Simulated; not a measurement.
# Charge state −1 of Mg_Sc in MgSc2S4 (Fd-3m)

Wanted: the geometry of Mg_Sc at charge −1 in MgSc2S4 (Fd-3m), and the states that it brings. We take a cell of 56 host atoms with 1 Sc taken out and 1 Mg put in.

Program: an electronic-structure code. Level of theory: plane-wave PAW DFT, PBEsol; relaxation and single points of a defect supercell at fixed charge in a uniform background. Results are calculated unless marked as measured.

## Step 1: The starting structure

The cell holds 56 atoms: 9 Mg, 15 Sc and 32 S. Its edges and angles: a = 10.581 Å, b = 10.581 Å, c = 10.581 Å, α = 90.0°, β = 90.0°, γ = 90.0°. It derives from MgSc2S4 (space group Fd-3m). Nearest the centre at fractional (0.625, 0.375, 0.375): Mg23 at 0.00 Å, S31 at 2.56 Å, S51 at 2.56 Å, S41 at 2.56 Å, S40 at 2.56 Å, S47 at 2.56 Å, S55 at 2.56 Å, Sc13 at 3.74 Å. The cell carries charge −1.

Known beforehand: the electronic dielectric constant, 6.61, and the static one, 15.67, from a response run on this crystal (DFPT, PBEsol) at that run's own cell.

The cell's shortest repeat is 10.6 Å.

## Step 2: Geometry, PBEsol

Random displacements of about 0.05 Å break the site symmetry at the start, so that the relaxation can reach a distorted minimum if there is one. Forces are taken at one point at (¼, ¼, ¼). The cell holds 1 electron more than the neutral one, with a uniform background that keeps it neutral on the whole.

Input file qm1.relax/input.yaml:

```yaml
crystal:
  lattice:
    - [10.58071308, 0.0, 0.0]
    - [0.0, 10.58071308, 0.0]
    - [0.0, 0.0, 10.58071308]
  atoms:
    - { symbol: Mg, position: [0.0, 0.0, 0.0] }
    - { symbol: Mg, position: [0.0, 0.5, 0.5] }
    - { symbol: Mg, position: [0.5, 0.0, 0.5] }
    - { symbol: Mg, position: [0.5, 0.5, 0.0] }
    - { symbol: Mg, position: [0.25, 0.25, 0.25] }
    - { symbol: Mg, position: [0.25, 0.75, 0.75] }
    - { symbol: Mg, position: [0.75, 0.25, 0.75] }
    - { symbol: Mg, position: [0.75, 0.75, 0.25] }
    - { symbol: Sc, position: [0.125, 0.125, 0.625] }
    - { symbol: Sc, position: [0.125, 0.625, 0.125] }
    - { symbol: Sc, position: [0.625, 0.125, 0.125] }
    - { symbol: Sc, position: [0.625, 0.625, 0.625] }
    - { symbol: Sc, position: [0.375, 0.375, 0.625] }
    - { symbol: Sc, position: [0.375, 0.875, 0.125] }
    - { symbol: Sc, position: [0.875, 0.375, 0.125] }
    - { symbol: Sc, position: [0.875, 0.875, 0.625] }
    - { symbol: Sc, position: [0.375, 0.125, 0.875] }
    - { symbol: Sc, position: [0.375, 0.625, 0.375] }
    - { symbol: Sc, position: [0.875, 0.125, 0.375] }
    - { symbol: Sc, position: [0.875, 0.625, 0.875] }
    - { symbol: Sc, position: [0.125, 0.375, 0.875] }
    - { symbol: Sc, position: [0.125, 0.875, 0.375] }
    - { symbol: Mg, position: [0.625, 0.375, 0.375] }
    - { symbol: Sc, position: [0.625, 0.875, 0.875] }
    - { symbol: S, position: [0.38308278, 0.11691722, 0.11691722] }
    - { symbol: S, position: [0.38308278, 0.61691722, 0.61691722] }
    - { symbol: S, position: [0.88308278, 0.11691722, 0.61691722] }
    - { symbol: S, position: [0.88308278, 0.61691722, 0.11691722] }
    - { symbol: S, position: [0.36691722, 0.36691722, 0.86691722] }
    - { symbol: S, position: [0.36691722, 0.86691722, 0.36691722] }
    - { symbol: S, position: [0.86691722, 0.36691722, 0.36691722] }
    - { symbol: S, position: [0.86691722, 0.86691722, 0.86691722] }
    - { symbol: S, position: [0.36691722, 0.13308278, 0.63308278] }
    - { symbol: S, position: [0.36691722, 0.63308278, 0.13308278] }
    - { symbol: S, position: [0.86691722, 0.13308278, 0.13308278] }
    - { symbol: S, position: [0.86691722, 0.63308278, 0.63308278] }
    - { symbol: S, position: [0.11691722, 0.11691722, 0.38308278] }
    - { symbol: S, position: [0.11691722, 0.61691722, 0.88308278] }
    - { symbol: S, position: [0.61691722, 0.11691722, 0.88308278] }
    - { symbol: S, position: [0.61691722, 0.61691722, 0.38308278] }
    - { symbol: S, position: [0.38308278, 0.38308278, 0.38308278] }
    - { symbol: S, position: [0.38308278, 0.88308278, 0.88308278] }
    - { symbol: S, position: [0.88308278, 0.38308278, 0.88308278] }
    - { symbol: S, position: [0.88308278, 0.88308278, 0.38308278] }
    - { symbol: S, position: [0.13308278, 0.36691722, 0.63308278] }
    - { symbol: S, position: [0.13308278, 0.86691722, 0.13308278] }
    - { symbol: S, position: [0.63308278, 0.36691722, 0.13308278] }
    - { symbol: S, position: [0.63308278, 0.86691722, 0.63308278] }
    - { symbol: S, position: [0.13308278, 0.13308278, 0.86691722] }
    - { symbol: S, position: [0.13308278, 0.63308278, 0.36691722] }
    - { symbol: S, position: [0.63308278, 0.13308278, 0.36691722] }
    - { symbol: S, position: [0.63308278, 0.63308278, 0.86691722] }
    - { symbol: S, position: [0.11691722, 0.38308278, 0.11691722] }
    - { symbol: S, position: [0.11691722, 0.88308278, 0.61691722] }
    - { symbol: S, position: [0.61691722, 0.38308278, 0.61691722] }
    - { symbol: S, position: [0.61691722, 0.88308278, 0.11691722] }
  host:
    repeats: [1, 1, 1]
    atoms:
      - { symbol: Mg, position: [0.0, 0.0, 0.0] }
      - { symbol: Mg, position: [0.0, 0.5, 0.5] }
      # ... 54 more atoms of the perfect host
total_charge: -1
basis:
  ecutwfc: 420
  xc_grid: 2
hamiltonian:
  xc: pbesol
kpoints:
  mp_grid: { grid: [1, 1, 1], shift: [0.25, 0.25, 0.25] }
scf:
  occupations: { method: fixed }
  max_iter: 80
output:
  forces: true
  charged_corrections:
    epsilon: 6.61
    static_epsilon: 15.67
    defect_position: [0.625, 0.375, 0.375]
relax:
  f_tol: 0.02
  max_steps: 80
  random_displacement: { amplitude: 0.05, seed: 7259 }
checkpoint:
  write: "../qm1.relax.run"
  compress: false
  write_wavefunctions: true
  write_every: 100000
```

Command:

```bash
> dft run input.yaml --threads 4 --pin off --max-ram 7536MiB --backend cpu --events-out ev --progress --plain --runs-dir out
```

Numbers of over 12 decimals in the logs are rounded to 6 here.

The log of the run:

```text
[... repeated set-up lines and file paths are left out, and long positions are rounded to six places ...]
Engine: dft, aarch64-unknown-linux-gnu
Pseudopotentials: kind: paw
Pseudopotential: Mg, paw, valence charge 10, recommended cutoff 420 eV (normal), Mg.paw
Pseudopotential: Sc, paw, valence charge 11, recommended cutoff 420 eV (normal), Sc.paw
Pseudopotential: S, paw, valence charge 6, recommended cutoff 420 eV (normal), S.paw
Functional definition: PBEsol
  exchange = pbesol_x
  correlation = pbesol_c
Crystal: 56 atoms, lattice volume = 1184.527 Å³
Basis set: ecut = 420 eV, 23031 PW (Γ), exchange–correlation on 144×144×144 points (8 copies of the dense FFT grid, shifted against one another)
Bands: 280, of which v1, the nominal top of the filled ones, is band 224 counted from 1 (223 counted from 0)
Symmetry: 1 space group operations
k-points: 1
Non-local potential: Mg, projectors of the file, l = 0: 3, l = 1: 2, l = 2: 1
Non-local potential: Sc, projectors of the file, l = 0: 3, l = 1: 2, l = 2: 3, l = 3: 1
Non-local potential: S, projectors of the file, l = 0: 2, l = 1: 2, l = 2: 2
PAW form: soft (Blöchl's): semilocal exchange-correlation on the pseudo side does not see the compensation charge
PAW frozen core: Mg, regenerated for the run's functional, and the local potential with it (the file was generated under x = pbe(κ = 0.804, μ = 0.219515), c = pbe(β = 0.066725))
PAW frozen core: Sc, regenerated for the run's functional, and the local potential with it (the file was generated under x = pbe(κ = 0.804, μ = 0.219515), c = pbe(β = 0.066725))
PAW frozen core: S, regenerated for the run's functional, and the local potential with it (the file was generated under x = pbe(κ = 0.804, μ = 0.219515), c = pbe(β = 0.066725))
PAW one-centre angular grid: Mg, 110 points (default); XC on 64 Gauss nodes
PAW one-centre angular grid: Sc, 590 points (default); XC on 64 Gauss nodes
PAW one-centre angular grid: S, 110 points (default); XC on 64 Gauss nodes
Initial density: superposition of atomic densities (neutral atoms scaled as one to the charged cell's electrons: chi_scale 0, normalization atom), corrected by the library's trained network
Initial wavefunctions: pseudopotential atomic-orbital guess
Functional: x = pbesol(κ = 0.804, μ = 0.123457), c = pbesol(β = 0.046)
SCF iter   1: F=—  HF=-77288.424418 eV  |F-HF|=—  |Δ(HF+E_count)|=         —  Δρ=6.03e-3  dr2=4.51e-1  ethr=1.77e-3  ⟨swp⟩=4.0  Hψ=874  notcnv=0  defer=53
preconditioner: auto → Resta (q_TF=auto, 2.320 Å⁻¹)  ε∞=6.1  [insulator: Δε(μ)=1.893 eV  Ē_g=7.652 eV  n_scr=250 (ndim 8)  ℏωp=17.3 eV  f_vac=0.022  ε∞_Penn≈6.1]
SCF iter   2: F=—  HF=-77288.286150 eV  |F-HF|=—  |Δ(HF+E_count)|=   1.38e-1  Δρ=2.81e-3  dr2=1.19e-1  ethr=1.01e-4  ⟨swp⟩=3.0  Hψ=524  notcnv=0  defer=53
SCF iter   3: F=—  HF=-77288.252273 eV  |F-HF|=—  |Δ(HF+E_count)|=   3.39e-2  Δρ=6.35e-4  dr2=7.42e-3  ethr=2.66e-5  ⟨swp⟩=2.0  Hψ=360  notcnv=0  defer=54
SCF iter   4: F=—  HF=-77288.252640 eV  |F-HF|=—  |Δ(HF+E_count)|=   3.67e-4  Δρ=2.88e-4  dr2=1.46e-3  ethr=1.66e-6  ⟨swp⟩=2.0  Hψ=405  notcnv=0  defer=54
SCF iter   5: F=—  HF=-77288.252943 eV  |F-HF|=—  |Δ(HF+E_count)|=   3.03e-4  Δρ=8.07e-5  dr2=1.27e-4  ethr=3.26e-7  ⟨swp⟩=2.0  Hψ=405  notcnv=0  defer=54
SCF iter   6: F=—  HF=-77288.253025 eV  |F-HF|=—  |Δ(HF+E_count)|=   8.18e-5  Δρ=2.68e-5  dr2=1.31e-5  ethr=2.83e-8  ⟨swp⟩=2.0  Hψ=452  notcnv=0  defer=54
SCF iter   7: F=-77288.253039 eV  HF=-77288.253039 eV  |F-HF|=1.98e-7  |Δ(HF+E_count)|=   1.40e-5  Δρ=1.10e-5  dr2=2.31e-6  ethr=2.23e-9  ⟨swp⟩=4.0  Hψ=794  notcnv=0
SCF 1 converged in 7 iterations: F = -77288.253039 eV  dr2 = 2.31e-6
  greatest PAW one-centre occupation: 1.000 electrons in one spin orbital (limit 2), on the Mg atom at site 3 (counted from 0), in its partial waves of l = 0
relax step   1: F+E_penalty+E_count = -77288.25303876 eV  Δ(F+E_penalty+E_count) = +0.000e0 eV  max|allowed force component| = 7.050e-1 eV/Å  Δτ_max = 0.0000 Å  (7 SCF iters, dr2 threshold 1.00e-5 eV, accepted)
[... the SCF cycles and remarks between the steps are left out from here to the last step ...]
relax step   2: F+E_penalty+E_count = -77288.75268427 eV  Δ(F+E_penalty+E_count) = -4.996e-1 eV  max|allowed force component| = 2.467e-1 eV/Å  Δτ_max = 0.1090 Å  (6 SCF iters, dr2 threshold 3.11e-5 eV, accepted)
relax step   3: F+E_penalty+E_count = -77288.87337913 eV  Δ(F+E_penalty+E_count) = -1.207e-1 eV  max|allowed force component| = 5.165e-2 eV/Å  Δτ_max = 0.0749 Å  (6 SCF iters, dr2 threshold 3.80e-6 eV, accepted)
SCF iter   1: F=—  HF=-77288.876744 eV  |F-HF|=—  |Δ(HF+E_count)|=         —  Δρ=5.08e-4  dr2=2.34e-3  ethr=5.66e-6  ⟨swp⟩=5.0  Hψ=515  notcnv=0  defer=54
SCF iter   2: F=—  HF=-77288.876414 eV  |F-HF|=—  |Δ(HF+E_count)|=   3.30e-4  Δρ=2.65e-4  dr2=5.33e-4  ethr=5.22e-7  ⟨swp⟩=2.0  Hψ=400  notcnv=0  defer=53
SCF iter   3: F=—  HF=-77288.876379 eV  |F-HF|=—  |Δ(HF+E_count)|=   3.55e-5  Δρ=4.44e-5  dr2=2.73e-5  ethr=1.19e-7  ⟨swp⟩=2.0  Hψ=326  notcnv=0  defer=50
SCF iter   4: F=—  HF=-77288.876037 eV  |F-HF|=—  |Δ(HF+E_count)|=   3.42e-4  Δρ=1.48e-5  dr2=4.33e-6  ethr=6.09e-9  ⟨swp⟩=2.0  Hψ=446  notcnv=0  defer=50
SCF iter   5: F=—  HF=-77288.876037 eV  |F-HF|=—  |Δ(HF+E_count)|=   3.78e-7  Δρ=4.74e-6  dr2=4.80e-7  ethr=9.67e-10  ⟨swp⟩=2.0  Hψ=385  notcnv=0  defer=50
SCF iter   6: F=-77288.876037 eV  HF=-77288.876037 eV  |F-HF|=3.77e-9  |Δ(HF+E_count)|=   1.42e-7  Δρ=1.53e-6  dr2=4.24e-8  ethr=2.23e-11  ⟨swp⟩=4.0  Hψ=905  notcnv=0
SCF 4 converged in 6 iterations: F = -77288.876037 eV  dr2 = 4.24e-8
relax step   4: F+E_penalty+E_count = -77288.87603748 eV  Δ(F+E_penalty+E_count) = -2.658e-3 eV  max|allowed force component| = 5.577e-3 eV/Å  Δτ_max = 0.0123 Å  (6 SCF iters, accepted)
NSCF: frozen V_eff on 1 k-points
the band table was solved once a step of the walk had ended and its energy, with any forces and stress, was formed, with the checks that follow a solve (1198 applications of the Hamiltonian). They found nothing against the state; [...]
SCF converged after 6 iterations
Free energy (F): -77288.876037 eV
Harris-Foulkes:  -77288.876037 eV  (|F-HF|=3.77e-9)
Internal energy: -77288.876037 eV  (E = F + TS)
E sigma→0 (E₀):  -77288.876037 eV
Fermi energy:    5.710346 eV
--- Per-component energies (eV) ---
  E_band       = -5996.321850
  E_kinetic    = 8070.874680
  E_local      = -34208.644919  (includes V_loc(G=0)·N_el)
  E_nonlocal   = 2991.688470
  E_hartree    = 12193.645912
  E_xc         = -4931.906694
  E_vxc        = -5121.457350  (∫ρ·V_xc dr)
  E_paw        = -35191.969181  (= ΣΔE_a)
  E_vpaw       = -2116.083333  (= ΣTr[D̂ρ^β])
  E_aug_tail   = 0.000181  (compensation charges beyond the density's cutoff)
  E_ewald      = -26217.012000
  E_core_change = 4.447514  (= ΣΔE_core)
  E_smearing   = -0.000000  (= −TS)
  E_closure    = -0.000000  (closes the sum)
  E_deformation_potential = -13.357006  (in the stress; not in F)
  Σ components = -77288.876037   (vs F -77288.876037, Δ=0.00e0)
--- Forces (eV/Å), atoms counted from 1 ---
  atom   1  Mg     0.00333554    -0.00166793    -0.00332897
  atom   2  Mg     0.00140388    -0.00165377    -0.00074506
  [... 8 atoms left out ...]
  atom  11  Sc     0.00113099    -0.00166279    -0.00111945
  [... 1 atom left out ...]
  atom  13  Sc     0.00124820     0.00170920    -0.00377134
  [... 4 atoms left out ...]
  atom  18  Sc     0.00018173    -0.00206930    -0.00000051
  [... 4 atoms left out ...]
  atom  23  Mg    -0.00243054     0.00231857    -0.00004991
  [... 7 atoms left out ...]
  atom  31  S      0.00233911     0.00214792     0.00035961
  [... 8 atoms left out ...]
  atom  40  S      0.00104552    -0.00106268    -0.00270962
  atom  41  S     -0.00291538     0.00177859     0.00225879
  [... 5 atoms left out ...]
  atom  47  S     -0.00065365     0.00321148     0.00091722
  [... 3 atoms left out ...]
  atom  51  S     -0.00061146     0.00182421     0.00077670
  [... 3 atoms left out ...]
  atom  55  S      0.00216544    -0.00373034     0.00140549
  [... 1 atom left out ...]
  max |Σ_I F_I| component: 1.91e-5 eV/Å
--- Charged-cell corrections in eV (Makov–Payne, q = -1.000 e, ε = 15.670) ---
  F (periodic)     = -77288.876037  (uncorrected; the corrections below are reported, never added to it)
  E_corr1          = +0.123209  (monopole, q²α_M/2εL)
  F Makov-Payne    = -77288.752828  (F + E_corr1; no measured alignment; for a localised charge, not one spread in a band: unchecked)
  no potential alignment in this run, which stands beside a crystal: run the host's input off dft write-host-input, and read the two finished runs by dft place-levels (neither reads a slab, a wire or a sheet, whose cell leaves a vacuum)
--- Band table (eV) ---
  k-point 0: bands = ["-68.6380", "-68.6379", "-68.5433", "-68.5428", [... 272 left out ...] "10.0286", "10.0709", "10.0743", "10.1893"]
--- Relaxed structure (4 steps of the walk, 4 accepted, 0 SCFs on fresh bases) ---
  F+E_penalty+E_count = -77288.87603748 eV   max|allowed force component| = 5.577e-3 eV/Å
  atoms:
    - { symbol: Mg, position: [0.000345, 0.000271, 0.000116] }
    - { symbol: Mg, position: [0.000575, 0.498407, 0.498196] }
    [... 8 atoms left out ...]
    - { symbol: Sc, position: [0.625214, 0.127346, 0.127124] }
    [... 1 atom left out ...]
    - { symbol: Sc, position: [0.377691, 0.374564, 0.622694] }
    [... 4 atoms left out ...]
    - { symbol: Sc, position: [0.377726, 0.622895, 0.374445] }
    [... 4 atoms left out ...]
    - { symbol: Mg, position: [0.625636, 0.375035, 0.374917] }
    [... 7 atoms left out ...]
    - { symbol: S, position: [0.869722, 0.366202, 0.366057] }
    [... 8 atoms left out ...]
    - { symbol: S, position: [0.616782, 0.619062, 0.383529] }
    - { symbol: S, position: [0.381479, 0.383915, 0.383701] }
    [... 5 atoms left out ...]
    - { symbol: S, position: [0.634326, 0.366490, 0.130918] }
    [... 3 atoms left out ...]
    - { symbol: S, position: [0.634336, 0.131082, 0.366298] }
    [... 3 atoms left out ...]
    - { symbol: S, position: [0.616766, 0.383744, 0.618839] }
    [... 1 atom left out ...]
```

Elapsed: 56 s, on 4 threads of Arm Neoverse V2, shared host; peak memory 2 GiB.

Step by step:

```
step  energy less that of the first step (eV)  largest force component (eV/Å)
   1                                   0.0000                          0.7050
   2                                  -0.4996                          0.2467
   3                                  -0.6203                          0.0517
   4                                  -0.6230                          0.0056
```

The atoms that moved most (Å, from the sites as typed, ahead of the random displacement, the mean shift of all atoms taken out):

```
atom      dx      dy      dz  length
Sc11  -0.004   0.024   0.023   0.033
Sc18   0.023  -0.023  -0.005   0.033
Sc12   0.003  -0.023  -0.024   0.033
Sc13   0.023  -0.006  -0.024   0.033
Sc15  -0.023   0.005   0.023   0.033
Sc19  -0.023   0.023   0.005   0.033
 S31   0.024  -0.009  -0.008   0.027
 Mg2   0.000  -0.018  -0.018   0.026
```

The largest force component ends at 0.0056 eV/Å, within the tolerance of 0.02 eV/Å. The energy fell by 0.62 eV, counted from the randomly displaced start.

Neighbours of Mg23 at the end:

```
atom  distance (Å)
 S55         2.584
 S51         2.584
 S47         2.585
 S40         2.585
 S31         2.586
 S41         2.587
Sc11         3.707
Sc19         3.707
Sc15         3.708
Sc12         3.708
Sc13         3.709
Sc18         3.709
```

[end of part 1 of 2]

[Logs are printed without paths, hosts, clocks, repeated set-up lines and the standing remarks that a program may print on its own settings, such as how far it seeks lower states.]

[Hosts, paths, dates, database ids (printed as entryN), source tags and the programs' standing remarks are cut or masked in the printed files.]

[A defect's name tells the site on which it was built; relaxed atoms can leave that site.]

[For some hosts the program warned that the k-mesh of the response run may be too coarse for force constants and the static dielectric constant; such warnings are not shown here.]
